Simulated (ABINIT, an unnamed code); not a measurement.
# SnAs: heat capacity C_V against temperature, fitted and tested on a withheld row

The database entry behind the starting cell differs from later determinations by our own check (an axis about 0.7 % short against later determinations), so it need not match the best structure at ambient conditions.

System: SnAs, 1 Sn and 1 As in the cell, space group Fm-3m. Cell as run: a = 4.012, b = 4.012, c = 4.012 Å, angles 60.0, 60.0, 60.0°, 2 atoms.

Method: DFT LDA, scalar-relativistic, plane waves, PseudoDojo norm-conserving pseudopotentials (ABINIT 10.8.3). Settings shared by all rows: cutoff 34 Ha, 8×8×8 k-mesh, nonlocal form Legendre, Gaussian occupations, smearing width 0.01 Ha, 2×2×2 q-mesh, DOS mesh 14×14×14. The base run prints -10 GPa, mostly the error of a finite basis; the relaxation, with a smoothed and higher cutoff, had brought the cell to rest. An error of this size shows a cutoff that is short for these files. These are harmonic frequencies at zero temperature: anharmonic shifts and linewidths and thermal expansion are left out. The runs are without spin polarisation, although the cell has an odd electron count or an open d or f shell, so a magnetic state was not tested. The cutoff lies under the value recommended for these files.

Harmonic thermodynamic functions per atom, summed over the density of states scaled to three modes an atom; melting is ignored.

Computed values, one withheld:

| temperature (K) | heat capacity C_V (J/mol-atom/K) |
| --- | --- |
| 0 | 0.00 |
| 50 | 11.87 |
| 100 | 20.23 |
| 200 | 23.63 |
| 300 | ? |
| 400 | 24.60 |
| 500 | 24.73 |
| 600 | 24.79 |
| 700 | 24.83 |
| 800 | 24.86 |
| 900 | 24.88 |
| 1000 | 24.89 |

Q: Choose a law, fit it, and give the withheld heat capacity C_V (temperature = 300 K).

**Law.** At high temperature the harmonic heat capacity approaches 3R as C_V = 3R (1 − Θ²/20T² + b/T⁴), a parabola in 1/T², with Θ the second-moment Debye temperature. Only rows above 0.85 × 3R are used. In symbols, C_V = c0 + c1 w + c2 w², w = 10⁴/T², with heat capacity C_V in J/mol-atom/K.

**Fit.** Least squares on 8 rows gives c0 = 24.9467, c1 = -5.6003 and c2 = 1.3332.

| temperature (K) | w | computed | fit | computed − fit |
| --- | --- | --- | --- | --- |
| 200 | 0.25 | 23.63 | 23.630 | 0.000 |
| 400 | 0.0625 | 24.60 | 24.602 | -0.002 |
| 500 | 0.04 | 24.73 | 24.725 | 0.005 |
| 600 | 0.027778 | 24.79 | 24.792 | -0.002 |
| 700 | 0.020408 | 24.83 | 24.833 | -0.003 |
| 800 | 0.015625 | 24.86 | 24.860 | 0.000 |
| 900 | 0.012346 | 24.88 | 24.878 | 0.002 |
| 1000 | 0.01 | 24.89 | 24.891 | -0.001 |

The intercept, 24.95, stands against 3R = 24.94 J/(mol K). From the linear term, Θ = √(−20 × 10⁴ c1 / c0) = 212 K.

**Prediction.** At temperature = 300 K, w = 0.11111, so the law predicts 24.341 J/mol-atom/K. The computed value is 24.35 J/mol-atom/K, 0.009 above the prediction (under 0.1 % of it). The row lies between fitted rows, so this is an interpolation. The miss is 3.6 times the rms residual of the fit, 0.002.

Wall times in the study that this comes from, which may hold more runs than are used here (ABINIT, LDA, SnAs, 2 atoms, k-mesh 8×8×8, cutoff 34 Ha), on shared hosts:

| run | q-mesh | hardware | wall time |
| --- | --- | --- | --- |
| single point | – | 4 MPI ranks of Arm Neoverse V1 | 23 s |
| phonons by linear response | 2×2×2 | 4 MPI ranks of Arm Neoverse V1 | 24 min |
| phonon density of states | 2×2×2 | 1 thread of Arm Neoverse V1 | 0.6 s |

Each time is that of one step. Some steps read the files of earlier runs, which need not all be listed here.

[Hosts, paths, dates, database ids (printed as entryN), source tags and the programs' standing remarks are cut or masked in the printed files.]
